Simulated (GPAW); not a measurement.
**BN (Qingsongite): convergence and level of theory in optics**

Aim: to see which settings the spectrum of BN (Qingsongite) depends on, and what each costs.

Program: GPAW 26.7.0. Level of theory: DFT, PBE, plane-wave PAW (GPAW data sets), scalar-relativistic, RPA, optical limit. Results are calculated unless marked as measured.

### Step 1. Starting point

Symmetry: F-43m, No. 216, cubic system. The conventional cell has a = 3.615 Å, b = 3.615 Å, c = 3.615 Å, α = 90.00°, β = 90.00°, γ = 90.00°. Nearest to N lie 4 B at 1.57 Å. Nearest to B lie 4 N at 1.57 Å. Farther neighbours and most contacts between anions are not listed.

Structure file:

```cif
data_structure
_symmetry_space_group_name_H-M 'F-43m'
_symmetry_Int_Tables_number 216
_cell_length_a 3.6150
_cell_length_b 3.6150
_cell_length_c 3.6150
_cell_angle_alpha 90.000
_cell_angle_beta 90.000
_cell_angle_gamma 90.000
_cell_volume 47.24
loop_
_atom_site_label
_atom_site_type_symbol
_atom_site_symmetry_multiplicity
_atom_site_Wyckoff_symbol
_atom_site_fract_x
_atom_site_fract_y
_atom_site_fract_z
_atom_site_occupancy
N1 N 4 c 0.25000 0.25000 0.25000 1
B1 B 4 a 0.00000 0.00000 0.00000 1
```

### Step 2. Bands for the response

At the fixed density, many empty bands are solved on the mesh of the response, since the spectrum sums over them.

This step: DFT, PBE, plane-wave PAW (GPAW data sets), scalar-relativistic, bands at fixed density (GPAW 26.7.0).

The input, nscf.py:

```python
from ase.dft.bandgap import bandgap
from gpaw import GPAW, FermiDirac

calc = GPAW('gs.gpw').fixed_density(kpts={'size': (19, 19, 19), 'gamma': True}, nbands=20, convergence={'bands': 14},
                                    occupations=FermiDirac(0.001), txt='nscf.txt')
print('gap (eV)', bandgap(calc, output=None)[0])
print('direct gap (eV)', bandgap(calc, direct=True, output=None)[0])
print('top band over the Fermi level (eV)', min(calc.get_eigenvalues(kpt=k)[13] for k in range(len(calc.get_ibz_k_points()))) - calc.get_fermi_level())
calc.write('full.gpw', mode='all')
```

The run is started by

```console
$ OMP_NUM_THREADS=1 python nscf.py
```

Numbers of over 12 decimals in the logs are rounded to 6 here.

The log of the run:

```text
Diagonalizing LCAO Hamiltonian
Converting LCAO to pw mode
convergence criteria:
- Maximum integral of absolute [eigenst]ate change: 4e-08 eV^2 / valence electron
maximum number of iterations: 150

SCF iterations
|iter     |      energy | eigst |  dens |
|iter:   1||             | +2.94 |       |
|iter:   2||             | +1.25 |       |
|iter:   3||             | -1.08 |       |
|iter:   4||             | -2.87 |       |
|iter:   5||             | -5.01 |       |
|iter:   6||             | -6.64 |       |
|iter:   7||             | -7.89c|       |
SCF steps: 7
  __  _  _
 | _ |_)|_||  |
 |__||  | ||/\| - 26.7.0

Versions:
  Python: 3.12.14
  ASE:    3.29.0
  Numpy:  2.5.5
  Scipy:  1.18.1
  Libxc:  7.0.0

Input parameters:
  mode=PW(ecut=550.0),
  convergence={'bands': 14},
  gpts=array([14, 14, 14]),
  kpts=MonkhorstPack(size=(19, 19, 19), gamma=True),
  maxiter=150,
  nbands=20,
  occupations=Occupations(name='fermi-dirac', width=0.001, fixmagmom=False),
  parallel={},
  xc=XC(name='PBE')

--- standard output ---
gap (eV) 4.450335
direct gap (eV) 8.799241
top band over the Fermi level (eV) 26.141739
```

It took 22 s on 1 thread of Arm Neoverse V1, shared host; peak memory 0.17 GiB.

Numbers from this step:

* gap on the k-mesh: 4.450 eV
* direct gap on the mesh: 8.799 eV

### Step 3. Dielectric function, RPA

Transitions between filled and empty bands, summed over the zone, give the optical response, so mesh, band count and broadening shape it.

The induced potential is part of this response.

This step: DFT, PBE, plane-wave PAW (GPAW data sets), scalar-relativistic, RPA, optical limit (GPAW 26.7.0).

The input, df.py:

```python
from gpaw.response.df import DielectricFunction

df = DielectricFunction('full.gpw', frequencies={'type': 'nonlinear', 'domega0': 0.03, 'omega2': 8},
                        ecut=70,
                        eta=0.12,
                        nbands=14,
                        txt='df.txt')
for direction in ['x']:
    df.get_dielectric_function(xc='RPA', direction=direction, filename=f'df_{direction}.csv')
```

The run is started by

```console
$ OMP_NUM_THREADS=1 python df.py
```

The log of the run:

```text
Using integrator: PointIntegrator
NonLinearFrequencyDescriptor(from 0.000 to 64.253 eV, 496 points)
Nonperiodic BCs:  [False False False]
Using integrator: PointIntegrator
NonLinearFrequencyDescriptor(from 0.000 to 64.253 eV, 496 points)
Nonperiodic BCs:  [False False False]

Calculating chi0 body with:
    Ground state adapter containing:
    Number of spins: 1
    Number of kpoints: 6859
    Number of irreducible kpoints: 220
    Number of completely occupied states: 4
    Number of partially occupied states: 4

    Linear response parametrization:
    q_c: [0.0, 0.0, 0.0]
[...]
Calculating chi0 optical extensions with:
    Ground state adapter containing:
    Number of spins: 1
    Number of kpoints: 6859
    Number of irreducible kpoints: 220
    Number of completely occupied states: 4
    Number of partially occupied states: 4

    Linear response parametrization:
    Number of frequency points: 496
    Planewave cutoff: 70.0
    Number of bands: 14
    Number of planewaves: 15
    Broadening (eta): 0.12
Integrating chi0 head and wings.

Symmetries of q_c:
    Direct symmetries (Uq -> q): 24
    Indirect symmetries (TUq -> q): 24
In total 48 allowed symmetries.

220 groups of equivalent kpoints. 96.792535% reduction.

Integral kind: spectral function wings
```

Run time: 4.2 s. Hardware: 1 thread; peak memory 0.2 GiB.

Numbers from this step:

| Item | Value |
| --- | --- |
| electronic dielectric constant ε∞, mean over x, y and z (by symmetry where fewer were run) | 4.517 |
| main peak of Im epsilon, first axis | 12.17 eV |

Values under the direct gap are tails of Lorentzian lines. Table of Im ε, E ∥ x by photon energy; read off at these points:

| photon energy (eV) | Im ε, E ∥ x |
| --- | --- |
| 0.250 | 0.00134 |
| 0.500 | 0.00269 |
| 0.750 | 0.00406 |
| 1.000 | 0.00545 |
| 1.250 | 0.00687 |
| 1.500 | 0.00833 |
| 1.750 | 0.00983 |
| 2.000 | 0.0114 |
| 2.250 | 0.0130 |
| 2.500 | 0.0148 |
| 2.750 | 0.0166 |
| 3.000 | 0.0185 |
| 3.250 | 0.0206 |
| 3.500 | 0.0228 |
| 3.750 | 0.0252 |
| 4.000 | 0.0278 |
| 4.250 | 0.0306 |
| 4.500 | 0.0337 |
| 4.750 | 0.0372 |
| 5.000 | 0.0411 |
| 5.250 | 0.0454 |
| 5.500 | 0.0503 |
| 5.750 | 0.0559 |
| 6.000 | 0.0623 |
| 6.250 | 0.0699 |
| 6.500 | 0.0788 |
| 6.750 | 0.0895 |
| 7.000 | 0.103 |
| 7.250 | 0.119 |
| 7.500 | 0.140 |
| 7.750 | 0.169 |
| 8.000 | 0.210 |
| 8.250 | 0.276 |
| 8.500 | 0.404 |
| 8.750 | 0.829 |
| 9.000 | 1.87 |
| 9.250 | 2.73 |
| 9.500 | 4.25 |
| 9.750 | 5.70 |
| 10.000 | 7.34 |
| 10.250 | 7.22 |
| 10.500 | 7.31 |
| 10.750 | 8.27 |
| 11.000 | 9.56 |
| 11.250 | 10.4 |
| 11.500 | 11.1 |
| 11.750 | 13.9 |
| 12.000 | 14.1 |
| 12.181 | 14.6 |
| 12.250 | 14.0 |
| 12.500 | 11.0 |
| 12.750 | 10.3 |
| 13.000 | 8.86 |
| 13.250 | 6.06 |
| 13.500 | 6.28 |
| 13.750 | 7.29 |

The Im ε, E ∥ x has its highest peak at 12.2 eV. 

### Step 4. ALDA kernel with scissors of 2 eV

ALDA on top of RPA lets exchange and correlation respond too.

This step: DFT, PBE, plane-wave PAW (GPAW data sets), scalar-relativistic, linear-response TDDFT with the ALDA kernel, optical limit (GPAW 26.7.0).

df.py: that of step 3 with these lines changed.

```diff
@@ -6,4 +6,5 @@
                         nbands=14,
+                        eshift=2,
                         txt='df.txt')
 for direction in ['x']:
-    df.get_dielectric_function(xc='RPA', direction=direction, filename=f'df_{direction}.csv')
+    df.get_dielectric_function(xc='ALDA', direction=direction, filename=f'df_{direction}.csv')
```

The run is started by

```console
$ OMP_NUM_THREADS=1 python df.py
```

The log of the run:

```text
Using integrator: PointIntegrator
NonLinearFrequencyDescriptor(from 0.000 to 64.253 eV, 496 points)
Nonperiodic BCs:  [False False False]
Using integrator: PointIntegrator
NonLinearFrequencyDescriptor(from 0.000 to 64.253 eV, 496 points)
Nonperiodic BCs:  [False False False]

Calculating chi0 body with:
    Ground state adapter containing:
    Number of spins: 1
    Number of kpoints: 6859
    Number of irreducible kpoints: 220
    Number of completely occupied states: 4
    Number of partially occupied states: 4

    Linear response parametrization:
    q_c: [0.0, 0.0, 0.0]
[...]
Calculating chi0 optical extensions with:
    Ground state adapter containing:
    Number of spins: 1
    Number of kpoints: 6859
    Number of irreducible kpoints: 220
    Number of completely occupied states: 4
    Number of partially occupied states: 4

    Linear response parametrization:
    Number of frequency points: 496
    Planewave cutoff: 70.0
    Number of bands: 14
    Number of planewaves: 15
    Broadening (eta): 0.12
Integrating chi0 head and wings.

Symmetries of q_c:
    Direct symmetries (Uq -> q): 24
    Indirect symmetries (TUq -> q): 24
In total 48 allowed symmetries.

220 groups of equivalent kpoints. 96.792535% reduction.

Integral kind: spectral function wings
```

It took 4.6 s on 1 thread; peak memory 0.24 GiB.

Numbers from this step:

| Item | Value |
| --- | --- |
| electronic dielectric constant ε∞, mean over x, y and z (by symmetry where fewer were run) | 4.100 |

The runs together. Im ε against photon energy; read off at these points:

| photon energy (eV) | base run | ALDA kernel with scissors of 2 eV |
| --- | --- | --- |
| 0.00 | 0 | 0 |
| 0.50 | 0.00269 | 0.00173 |
| 1.00 | 0.00545 | 0.00348 |
| 1.50 | 0.00833 | 0.00529 |
| 2.00 | 0.0114 | 0.00719 |
| 2.50 | 0.0148 | 0.00921 |
| 3.00 | 0.0185 | 0.0114 |
| 3.50 | 0.0228 | 0.0138 |
| 4.00 | 0.0278 | 0.0165 |
| 4.50 | 0.0337 | 0.0195 |
| 5.00 | 0.0411 | 0.0229 |
| 5.50 | 0.0503 | 0.0270 |
| 6.00 | 0.0623 | 0.0318 |
| 6.50 | 0.0788 | 0.0377 |
| 7.00 | 0.103 | 0.0450 |
| 7.50 | 0.140 | 0.0543 |
| 8.00 | 0.210 | 0.0665 |
| 8.50 | 0.404 | 0.0833 |
| 9.00 | 1.87 | 0.108 |
| 9.50 | 4.25 | 0.147 |
| 10.00 | 7.34 | 0.219 |
| 10.50 | 7.31 | 0.421 |
| 11.00 | 9.56 | 1.93 |
| 11.50 | 11.1 | 4.45 |
| 12.00 | 14.1 | 7.61 |
| 12.18 | 14.6 | 7.06 |
| 12.50 | 11.0 | 7.49 |
| 13.00 | 8.86 | 9.79 |
| 13.50 | 6.28 | 11.5 |
| 13.77 | 7.32 | 14.4 |

ε∞ goes from 4.52 to 4.10, at about the same cost with the bands' step included (this step alone took 4.6 s, against 4.2 s). Kernel and scissors change together here, so their effects are mixed.

### Step 5. Summary of results

* electronic dielectric constant ε∞, mean over x, y and z (by symmetry where fewer were run) (RPA): 4.52
* main peak of Im epsilon, first axis: 12.2 eV

ε∞ moves in “ALDA kernel with scissors of 2 eV” (-9 %). On the mesh the gap is 4.45 eV and the least direct gap 8.80 eV, so on this mesh the band edges lie at different points. In the base spectrum excitons and phonon-assisted transitions are missing; PBE gaps are as a rule too small, which pulls the onset down and ε∞ up. The sum runs over mesh points, so small or evenly spaced maxima can still be ripples of the mesh.

[Machine, clock and banner lines and Python warnings are left out of the logs.]

[Logs are printed without paths, hosts, clocks, repeated set-up lines and the standing remarks that a program may print on its own settings, such as how far it seeks lower states.]

[Hosts, paths, dates, database ids (printed as entryN), source tags and the programs' standing remarks are cut or masked in the printed files.]
